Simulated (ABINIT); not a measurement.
# Excitons of BaTe (Fm-3m): kernels and approximations, part 2 of 3

Aim: the absorption spectrum of BaTe (Fm-3m) with electron-hole interaction, and what each part of the kernel does.

ABINIT 10.8.3.22 (patched build); PBE and many-body steps on it, plane waves. Known limits of the many-body steps: not at the basis limit; exchange with frozen shells missing; no spin-orbit coupling; coarse k mesh; bindings not settled in the k mesh.

So far. Step 5 (Excitons): The lowest state lies at 2.678 eV, 0.321 eV under the direct gap. Step 6 (Triplet (no exchange term)): The lowest triplet lies at 2.557 eV; without spin-orbit coupling triplets are dark, so no spectrum is read.

The database entry behind the starting cell differs from later determinations by our own check (about 0.2 % short), so it need not match the best structure at ambient conditions.

## Step 7: Beyond Tamm-Dancoff

Level of this step: Bethe-Salpeter equation on PBE with a scissors shift, plane waves, norm-conserving pseudopotentials (ABINIT).

Input file run.abi:

```
acell 3*1.0 Angstrom
rprim 
  -0.000000000000 3.493000000000 3.493000000000
  3.493000000000 -0.000000000000 3.493000000000
  3.493000000000 3.493000000000 -0.000000000000
ntypat 2
znucl 56 52
natom 2
typat 1 2
xred 
  0.000000000000 0.000000000000 0.000000000000
  0.500000000000 0.500000000000 0.500000000000
pp_dirpath "pseudos"
pseudos "Ba.upf, Te.upf"
ecut 34
ngkpt 2 2 2
nshiftk 1
shiftk 0 0 0
kptopt 1
chksymbreak 0
istwfk *1
occopt 1
irdwfk 1
optdriver 99
bs_calctype 1
mbpt_sciss 1.085 eV
bs_loband 11
nband 19
bs_exchange_term 1
bs_coulomb_term 11
bs_coupling 1
bs_algorithm 1
bs_freq_mesh 0 7 0.05 eV
zcut 0.15 eV
ecuteps 3.6
ecutwfn 17
inclvkb 2
irdscr 1
indata_prefix "in"
outdata_prefix "out"
tmpdata_prefix "tmp"
```

Command:

```bash
$ abinit run.abi > log
```

Numbers of over 12 decimals in the logs are rounded to 6 here.

The program printed:

```text
.Version 10.8.3.22 of ABINIT. v10.8.2 released Aug 2026.

 Symmetries : space group Fm -3 m (#225); Bravais cF (face-center cubic)
[... echo of the input left out ...]
== DATASET  1 ==================================================================
-   mpi_nproc: 1, omp_nthreads: -1 (-1 if OMP is not activated)

--- !DatasetInfo
iteration_state: {dtset: 1, }
dimensions: {natom: 2, nkpt: 3, mband: 19, nsppol: 1, nspinor: 1, nspden: 1, mpw: 1964, }
cutoff_energies: {ecut:  17.0, pawecutdg:  -1.0, }
electrons: {nelect:   2.60000000E+01, charge:   0.00000000E+00, occopt:   1.00000000E+00, tsmear:   1.00000000E-02, }

 Exciton: Calculation of dielectric properties by solving the Bethe-Salpeter equation
 in frequency domain and reciprocal space on a transitions basis set.
 Based on a program developed by L. Reining, V. Olevano, F. Sottile,
 S. Albrecht, and G. Onida. Incorporated in ABINIT by M. Giantomassi.

.Using double precision arithmetic ; gwpc =  8

[... cell and pseudopotentials left out ...]
--------------------------------------------------------------------------------

 ==== K-mesh for the wavefunctions ====
 Number of points in the irreducible wedge :     3
[... list of points left out ...]
 Together with 48 symmetry operations and time-reversal symmetry
 yields     8 points in the full Brillouin Zone.

 ==== Q-mesh for the screening function ====
 Number of points in the irreducible wedge :     3
[... list of points left out ...]
 Together with 48 symmetry operations and time-reversal symmetry
 yields     8 points in the full Brillouin Zone.

 vcoul_init : cutoff-mode = AUXILIARY_FUNCTION
 q-points for optical limit:   1
     1)      0.000010    0.000020    0.000030
 setmesh: FFT mesh size selected  =    25x   25x   25
[...]
q = (  0.000000  1.213073  0.000000) [r.l.u.]
 q = (  0.000000  0.000000  1.213073) [r.l.u.]
 q = (  0.000000  1.050552  1.050552) [r.l.u.]
 q = (  1.050552  0.000000  1.050552) [r.l.u.]
 q = (  1.050552  1.050552  0.000000) [r.l.u.]
 Number of electrons calculated from density =   25.8915; Expected =   26.0000
 average of density, n =  0.045013
 r_s =    1.7439
 omega_plasma =   20.4655 [eV]

. Writing resonant excitonic Hamiltonian on file out_BSR; file size=   0.00 [Gb].
. Writing coupling excitonic Hamiltonian on file out_BSC; file size=   0.00 [Gb].
. Direct diagonalization of the full excitonic Hamiltonian, Matrix size= 288
. Using LAPACK sequential version to solve FHv = ev with H positive definite.
 First excitonic eigenvalue:    2.68 [eV].
 Last  excitonic eigenvalue:   10.03 [eV].

 GW  direct gap       3.00  0.00 [eV]
 EXC direct gap       2.68  0.00 [eV]
 EXC binding energy   0.32  0.00 [eV]

 Excitonic eigenvalues up to the GW energy gap [eV]
145 (  2.68  0.00)
146 (  2.68  0.00)
147 (  2.68  0.00)
148 (  2.73  0.00)
149 (  2.76  0.00)
150 (  2.76  0.00)

 Macroscopic dielectric function:
 omega [eV] <KS_RPA_nlf>  <GW_RPA_nlf>  <BSE>
   0.0000  13.2718   0.0000   9.9019   0.0000   9.8168   0.0000
   0.0500  13.2764   0.0282   9.9034   0.0088   9.8186   0.0107
   0.1000  13.2902   0.0565   9.9078   0.0177   9.8239   0.0214
[...]
0.4000  13.5763   0.2418   9.9965   0.0725   9.9315   0.0883
   0.4500  13.6608   0.2774  10.0220   0.0821   9.9627   0.1003

 Writing KS-RPA macroscopic dielectric function without local fields to file: out_RPA_NLF_MDF
 Writing GW-RPA macroscopic dielectric function without local fields to file: out_GW_NLF_MDF
 Writing EXC Macroscopic dielectric function to file: out_EXC_MDF

== END DATASET(S) ==============================================================
================================================================================

 -outvars: echo values of variables after computation  --------
           etotal      0.0000000000E+00
            nband          19
             nkpt           3
          spgroup         225
 [... the other variables as echoed above ...]

 Calculation completed.
```

Numbers from this step:

```
direct gap of the transition levels              : 2.999 eV
transitions in the window                        : 144
lowest state                                     : 2.68 eV
binding of the lowest state below the direct gap : 0.3193 eV
Coulomb term of one mesh cell                    : 0.4062 eV
```

The binding is 0.79 times the screened Coulomb term of one mesh cell (0.41 eV), so it is not shown settled.

The lowest state lies at 2.680 eV, 0.319 eV under the direct gap.

The ε₂ has structure finer than the step of the table below, so its rows give means over 0.25 eV, whole bins alone (the curve runs from 0 to 6.95 eV). Peaks (eV: height): BSE 2.750: 30.9, 3.700: 27.4, 4.450: 19.3, 5.850: 22.7; no electron-hole interaction 3.000: 32.4, 4.050: 29.8, 4.650: 18.8, 6.150: 22.3; Kohn-Sham, no shift 1.900: 32.0, 2.950: 29.8, 3.600: 18.6, 5.050: 22.3, 6.750: 7.94.

Mean over the three Cartesian directions of q; broadening 0.15 eV; transition window only. Limits: finite bands, cutoff and mesh; exchange with frozen shells missing; no spin-orbit coupling; coarse k mesh; exciton not shown settled in the k mesh. Table of ε₂ by photon energy; means over each step:

```csv
photon energy (eV),BSE,no electron-hole interaction,"Kohn-Sham, no shift"
0.25,0.0543,0.0447,0.146
0.50,0.113,0.0923,0.318
0.75,0.182,0.147,0.559
1.00,0.269,0.212,0.961
1.25,0.388,0.298,1.80
1.50,0.569,0.417,4.32
1.75,0.876,0.597,16.5
2.00,1.49,0.905,23.4
2.25,3.14,1.52,7.38
2.50,10.3,3.15,5.41
2.75,25.6,10.2,13.0
3.00,10.3,26.6,24.0
3.25,5.63,10.8,10.4
3.50,11.6,5.29,14.8
3.75,22.7,8.62,10.0
4.00,9.31,24.1,3.65
4.25,10.8,13.7,2.87
4.50,15.0,11.9,4.49
4.75,4.96,14.0,13.4
5.00,2.69,4.74,21.0
5.25,2.97,2.90,16.4
5.50,6.91,3.57,7.66
5.75,18.8,9.15,3.91
6.00,13.5,19.9,3.38
6.25,4.91,18.8,3.60
6.50,3.33,10.9,3.74
6.75,3.77,4.41,6.90
```

## Step 8: RPA with local fields (no direct term)

Edit run.abi of step 7 so:

```diff
@@ -29,6 +29,6 @@
 bs_exchange_term 1
-bs_coulomb_term 11
-bs_coupling 1
-bs_algorithm 1
-bs_freq_mesh 0 7 0.05 eV
+bs_coulomb_term 0
+bs_coupling 0
+bs_algorithm 2
+bs_freq_mesh 0 9 0.05 eV
 zcut 0.15 eV
@@ -38,2 +38,4 @@
 irdscr 1
+bs_haydock_niter 300
+bs_haydock_tol -0.02 0
 indata_prefix "in"
```

Command:

```bash
$ abinit run.abi > log
```

The program printed:

```text
.Version 10.8.3.22 of ABINIT. v10.8.2 released Aug 2026.

 Symmetries : space group Fm -3 m (#225); Bravais cF (face-center cubic)
[... echo of the input left out ...]
== DATASET  1 ==================================================================
-   mpi_nproc: 1, omp_nthreads: -1 (-1 if OMP is not activated)

--- !DatasetInfo
iteration_state: {dtset: 1, }
dimensions: {natom: 2, nkpt: 3, mband: 19, nsppol: 1, nspinor: 1, nspden: 1, mpw: 1964, }
cutoff_energies: {ecut:  17.0, pawecutdg:  -1.0, }
[...]
0.0500  13.2764   0.0282   9.9034   0.0088   9.0097   0.0068
   0.1000  13.2902   0.0565   9.9078   0.0177   9.0131   0.0136
[...]
0.4000  13.5763   0.2418   9.9965   0.0725   9.0813   0.0556
   0.4500  13.6608   0.2774  10.0220   0.0821   9.1009   0.0630

== END DATASET(S) ==============================================================
================================================================================

 -outvars: echo values of variables after computation  --------
           etotal      0.0000000000E+00
            nband          19
             nkpt           3
          spgroup         225
 [... the other variables as echoed above ...]

 Calculation completed.
```

This step gave:

| Property | Result |
| --- | --- |
| direct gap of the transition levels | 2.999 eV |
| transitions in the window | 144 |

The ε₂ has structure finer than the step of the table below, so its rows give means over 0.2 eV, whole bins alone (the curve runs from 0 to 9 eV). Peaks (eV: height): BSE 3.10: 24.7, 4.10: 26.9, 4.75: 14.9, 6.30: 25.1, 7.95: 10.5; no electron-hole interaction 3.00: 32.4, 4.05: 29.8, 4.65: 18.8, 6.15: 22.3, 7.85: 8.07; Kohn-Sham, no shift 1.90: 32.0, 2.95: 29.8, 3.60: 18.6, 5.05: 22.3, 6.75: 7.94, 8.05: 7.66.

Mean over the three Cartesian directions of q; broadening 0.15 eV; transition window only. Limits: finite bands, cutoff and mesh; exchange with frozen shells missing; no spin-orbit coupling; coarse k mesh. ε₂ against photon energy; means over each step:

```csv
photon energy (eV),BSE,no electron-hole interaction,"Kohn-Sham, no shift"
0.2,0.0274,0.0356,0.115
0.4,0.0557,0.0726,0.243
0.6,0.0863,0.113,0.401
0.8,0.120,0.158,0.618
1.0,0.160,0.212,0.953
1.2,0.208,0.278,1.55
1.4,0.268,0.363,2.85
1.6,0.347,0.478,6.70
1.8,0.456,0.643,21.1
2.0,0.618,0.900,24.1
2.2,0.881,1.34,8.68
2.4,1.37,2.24,5.16
2.6,2.45,4.54,6.50
2.8,5.77,13.0,16.3
3.0,17.6,28.4,25.3
3.2,17.2,13.5,11.3
3.4,6.43,5.92,11.0
3.6,4.53,5.43,16.6
3.8,6.96,10.4,7.50
4.0,18.8,25.4,3.57
4.2,20.1,16.5,2.81
4.4,8.42,9.41,3.37
4.6,8.95,15.7,6.42
4.8,13.2,11.6,16.2
5.0,5.88,4.59,21.2
5.2,2.89,2.97,17.7
5.4,2.27,2.99,11.5
5.6,2.55,4.60,4.99
5.8,4.06,11.4,3.75
6.0,9.32,20.1,3.31
6.2,20.7,20.2,3.74
6.4,23.8,14.7,3.35
6.6,15.6,6.93,4.72
6.8,6.66,4.02,7.25
7.0,5.28,3.39,3.71
7.2,4.42,3.69,1.63
7.4,3.80,3.42,1.14
7.6,4.01,3.75,1.25
7.8,7.01,6.85,2.40
8.0,9.11,5.41,6.26
8.2,3.99,2.21,4.39
8.4,1.77,1.26,1.48
8.6,1.17,1.14,0.716
8.8,1.04,1.69,0.445
```

## Step 9: Model screening

Edit run.abi of step 8 so:

```diff
@@ -29,3 +29,3 @@
 bs_exchange_term 1
-bs_coulomb_term 0
+bs_coulomb_term 21
 bs_coupling 0
@@ -37,3 +37,4 @@
 inclvkb 2
-irdscr 1
+mdf_epsinf 11.44
+irdden 1
 bs_haydock_niter 300
```

Command:

```bash
$ abinit run.abi > log
```

The program printed:

```text
.Version 10.8.3.22 of ABINIT. v10.8.2 released Aug 2026.

 Symmetries : space group Fm -3 m (#225); Bravais cF (face-center cubic)
[... echo of the input left out ...]
== DATASET  1 ==================================================================
-   mpi_nproc: 1, omp_nthreads: -1 (-1 if OMP is not activated)

--- !DatasetInfo
iteration_state: {dtset: 1, }
dimensions: {natom: 2, nkpt: 3, mband: 19, nsppol: 1, nspinor: 1, nspden: 1, mpw: 1964, }
cutoff_energies: {ecut:  17.0, pawecutdg:  -1.0, }
[...]
0.0500  13.2764   0.0282   9.9034   0.0088  10.2154   0.0103
   0.1000  13.2902   0.0565   9.9078   0.0177  10.2205   0.0207
[...]
0.4000  13.5763   0.2418   9.9965   0.0725  10.3246   0.0853
   0.4500  13.6608   0.2774  10.0220   0.0821  10.3546   0.0968

== END DATASET(S) ==============================================================
================================================================================

 -outvars: echo values of variables after computation  --------
           etotal      0.0000000000E+00
            nband          19
             nkpt           3
          spgroup         225
 [... the other variables as echoed above ...]

 Calculation completed.
```

Numbers from this step:

* direct gap of the transition levels: 2.999 eV
* transitions in the window: 144
* Coulomb term of one mesh cell: 0.4062 eV

The ε₂ has structure finer than the step of the table below, so its rows give means over 0.25 eV, whole bins alone (the curve runs from 0 to 9 eV). Peaks (eV: height): BSE 2.750: 29.3, 3.750: 28.9, 4.450: 18.0, 5.850: 27.2, 7.550: 8.87; no electron-hole interaction 3.000: 32.4, 4.050: 29.8, 4.650: 18.8, 6.150: 22.3, 7.850: 8.07; Kohn-Sham, no shift 1.900: 32.0, 2.950: 29.8, 3.600: 18.6, 5.050: 22.3, 6.750: 7.94, 8.050: 7.66.

Mean over the three Cartesian directions of q; broadening 0.15 eV; transition window only. Limits: finite bands, cutoff and mesh; exchange with frozen shells missing; no spin-orbit coupling; coarse k mesh; exciton not shown settled in the k mesh. Table of ε₂ by photon energy; means over each step:

```csv
photon energy (eV),BSE,no electron-hole interaction,"Kohn-Sham, no shift"
0.25,0.0525,0.0447,0.146
0.50,0.109,0.0923,0.318
0.75,0.175,0.147,0.559
1.00,0.257,0.212,0.961
1.25,0.370,0.298,1.80
1.50,0.537,0.417,4.32
1.75,0.816,0.597,16.5
2.00,1.36,0.905,23.4
2.25,2.78,1.52,7.38
2.50,8.64,3.15,5.41
2.75,24.2,10.2,13.0
3.00,10.8,26.6,24.0
3.25,5.48,10.8,10.4
3.50,10.4,5.29,14.8
3.75,24.1,8.62,10.0
4.00,10.7,24.1,3.65
4.25,10.1,13.7,2.87
4.50,14.2,11.9,4.49
4.75,4.93,14.0,13.4
5.00,2.83,4.74,21.0
5.25,3.29,2.90,16.4
5.50,7.69,3.57,7.66
5.75,21.4,9.15,3.91
6.00,19.7,19.9,3.38
6.25,8.28,18.8,3.60
6.50,4.35,10.9,3.74
6.75,4.45,4.41,6.90
7.00,3.95,3.43,3.80
7.25,3.77,3.70,1.46
7.50,7.29,3.42,1.14
7.75,4.82,5.93,2.00
8.00,1.67,5.41,5.98
8.25,1.02,1.89,3.43
8.50,1.03,1.15,1.01
8.75,1.78,1.49,0.498
```

## Step 10: Empty states on the mesh, 4×4×4 mesh, 27 bands

This step: DFT, PBE, plane waves, norm-conserving pseudopotentials.

Input file run.abi:

```
acell 3*1.0 Angstrom
rprim 
  -0.000000000000 3.493000000000 3.493000000000
  3.493000000000 -0.000000000000 3.493000000000
  3.493000000000 3.493000000000 -0.000000000000
ntypat 2
znucl 56 52
natom 2
typat 1 2
xred 
  0.000000000000 0.000000000000 0.000000000000
  0.500000000000 0.500000000000 0.500000000000
pp_dirpath "pseudos"
pseudos "Ba.upf, Te.upf"
ecut 34
ngkpt 4 4 4
nshiftk 1
shiftk 0.11 0.21 0.31
kptopt 3
chksymbreak 0
iscf -2
irdden 1
istwfk *1
nband 27
nbdbuf 4
tolwfr 1e-09
nstep 60
prtvol 0
indata_prefix "in"
outdata_prefix "out"
tmpdata_prefix "tmp"
```

Command:

```bash
$ abinit run.abi > log
```

The program printed:

```text
.Version 10.8.3.22 of ABINIT. v10.8.2 released Aug 2026.

 Symmetries : space group Fm -3 m (#225); Bravais cF (face-center cubic)
[... echo of the input left out ...]
== DATASET  1 ==================================================================
-   mpi_nproc: 1, omp_nthreads: -1 (-1 if OMP is not activated)

--- !DatasetInfo
iteration_state: {dtset: 1, }
dimensions: {natom: 2, nkpt: 64, mband: 27, nsppol: 1, nspinor: 1, nspden: 1, mpw: 5485, }
cutoff_energies: {ecut:  34.0, pawecutdg:  -1.0, }
[...]
-0.31212   -0.21579    0.12597    0.13117    0.13240    0.24096    0.24505    0.24531
   0.24910    0.26742    0.27336    0.39375    0.55907    0.56334    0.58207    0.59386
   0.62093    0.62726    0.69210
 prteigrs : prtvol=0 or 1, do not print more k-points.

== END DATASET(S) ==============================================================
================================================================================

 -outvars: echo values of variables after computation  --------
            nband          27
             nkpt          64
          spgroup         225
 [... the other variables as echoed above ...]

 Calculation completed.
```

This step gave:

| Property | Result |
| --- | --- |
| gap | 1.631 eV |
| k of the valence top | 0.0275, 0.0525, 0.0775 |
| k of the conduction bottom | 0.0275, -0.4475, -0.4225 |
| least direct gap | 1.986 eV |
| k points computed | 64 |
| lowest point of the top converged band, above the valence top | 9.656 eV |

On this mesh the gap is 1.631 eV.

## Step 11: Denser, shifted k mesh (4×4×4)

This step: Bethe-Salpeter equation on PBE with a scissors shift, plane waves, norm-conserving pseudopotentials.

Edit run.abi of step 10 so:

```diff
@@ -20,10 +20,23 @@
 chksymbreak 0
-iscf -2
+istwfk *1
+occopt 1
+irdwfk 1
+optdriver 99
+bs_calctype 1
+mbpt_sciss 1.085 eV
+bs_loband 11
+nband 19
+bs_exchange_term 1
+bs_coulomb_term 21
+bs_coupling 0
+bs_algorithm 2
+bs_freq_mesh 0 9 0.05 eV
+zcut 0.15 eV
+ecuteps 3
+ecutwfn 17
+inclvkb 2
+mdf_epsinf 11.44
 irdden 1
-istwfk *1
-nband 27
-nbdbuf 4
-tolwfr 1e-09
-nstep 60
-prtvol 0
+bs_haydock_niter 300
+bs_haydock_tol -0.02 0
 indata_prefix "in"
```

Command:

```bash
$ abinit run.abi > log
```

The program printed:

```text
.Version 10.8.3.22 of ABINIT. v10.8.2 released Aug 2026.

 Symmetries : space group Fm -3 m (#225); Bravais cF (face-center cubic)
[... echo of the input left out ...]
== DATASET  1 ==================================================================
-   mpi_nproc: 1, omp_nthreads: -1 (-1 if OMP is not activated)

--- !DatasetInfo
iteration_state: {dtset: 1, }
dimensions: {natom: 2, nkpt: 64, mband: 19, nsppol: 1, nspinor: 1, nspden: 1, mpw: 1943, }
cutoff_energies: {ecut:  17.0, pawecutdg:  -1.0, }
[...]
0.0500   6.1932   0.0061   5.0759   0.0025   5.2197   0.0029
   0.1000   6.1962   0.0122   5.0772   0.0050   5.2211   0.0057
[...]
0.4000   6.2576   0.0507   5.1022   0.0203   5.2498   0.0233
   0.4500   6.2754   0.0576   5.1094   0.0230   5.2580   0.0263

== END DATASET(S) ==============================================================
================================================================================

 -outvars: echo values of variables after computation  --------
           etotal      0.0000000000E+00
            nband          19
             nkpt          64
          spgroup         225
 [... the other variables as echoed above ...]

 Calculation completed.
```

Numbers from this step:

| Item | Value |
| --- | --- |
| direct gap of the transition levels | 3.071 eV |
| transitions in the window | 1152 |
| Coulomb term of one mesh cell | 0.2031 eV |

## Step 12: Empty states on the mesh, 4×4×4 mesh, 27 bands

This step: DFT, PBE, plane waves, norm-conserving pseudopotentials.

Edit run.abi of step 11 so:

```diff
@@ -20,23 +20,10 @@
 chksymbreak 0
+iscf -2
+irdden 1
 istwfk *1
-occopt 1
-irdwfk 1
-optdriver 99
-bs_calctype 1
-mbpt_sciss 1.085 eV
-bs_loband 11
-nband 19
-bs_exchange_term 1
-bs_coulomb_term 21
-bs_coupling 0
-bs_algorithm 2
-bs_freq_mesh 0 9 0.05 eV
-zcut 0.15 eV
-ecuteps 3
-ecutwfn 17
-inclvkb 2
-mdf_epsinf 11.44
-irdden 1
-bs_haydock_niter 300
-bs_haydock_tol -0.02 0
+nband 27
+nbdbuf 4
+tolwfr 1e-09
+nstep 60
+prtvol 0
 indata_prefix "in"
```

Command:

```bash
$ abinit run.abi > log
```

The program printed:

```text
.Version 10.8.3.22 of ABINIT. v10.8.2 released Aug 2026.

 Symmetries : space group Fm -3 m (#225); Bravais cF (face-center cubic)
[... echo of the input left out ...]
== DATASET  1 ==================================================================
-   mpi_nproc: 1, omp_nthreads: -1 (-1 if OMP is not activated)

--- !DatasetInfo
iteration_state: {dtset: 1, }
dimensions: {natom: 2, nkpt: 64, mband: 27, nsppol: 1, nspinor: 1, nspden: 1, mpw: 5485, }
cutoff_energies: {ecut:  34.0, pawecutdg:  -1.0, }
[...]
-0.31212   -0.21579    0.12597    0.13117    0.13240    0.24096    0.24505    0.24531
   0.24910    0.26742    0.27336    0.39375    0.55907    0.56334    0.58207    0.59386
   0.62093    0.62726    0.69210
 prteigrs : prtvol=0 or 1, do not print more k-points.

== END DATASET(S) ==============================================================
================================================================================

 -outvars: echo values of variables after computation  --------
            nband          27
             nkpt          64
          spgroup         225
 [... the other variables as echoed above ...]

 Calculation completed.
```

This step gave:

| Item | Value |
| --- | --- |
| gap | 1.631 eV |
| k of the valence top | 0.0275, 0.0525, 0.0775 |
| k of the conduction bottom | 0.0275, -0.4475, -0.4225 |
| least direct gap | 1.986 eV |
| k points computed | 64 |
| lowest point of the top converged band, above the valence top | 9.656 eV |

On this mesh the gap is 1.631 eV.

[end of part 2 of 3]

[Paths, hosts, dates, memory and timing lines, banners, echoed tables and standing remarks are left out of the program output.]

[Logs are printed without paths, hosts, clocks, repeated set-up lines and the standing remarks that a program may print on its own settings, such as how far it seeks lower states.]

[Runs of the session that timed out or met a known fault of the program may be left out.]

[Hosts, paths, dates, database ids (printed as entryN), source tags and the programs' standing remarks are cut or masked in the printed files.]

[G0W0 gaps are taken among the corrected bands and points alone; a level outside them can change the order at an edge.]

[Where the unnamed code stands beside ABINIT at settings called matched, ABINIT's density can come from a denser mesh and the files from another edition; pairs whose starting gaps differed by over 0.03 eV were left out, so agreement reads better than it is.]
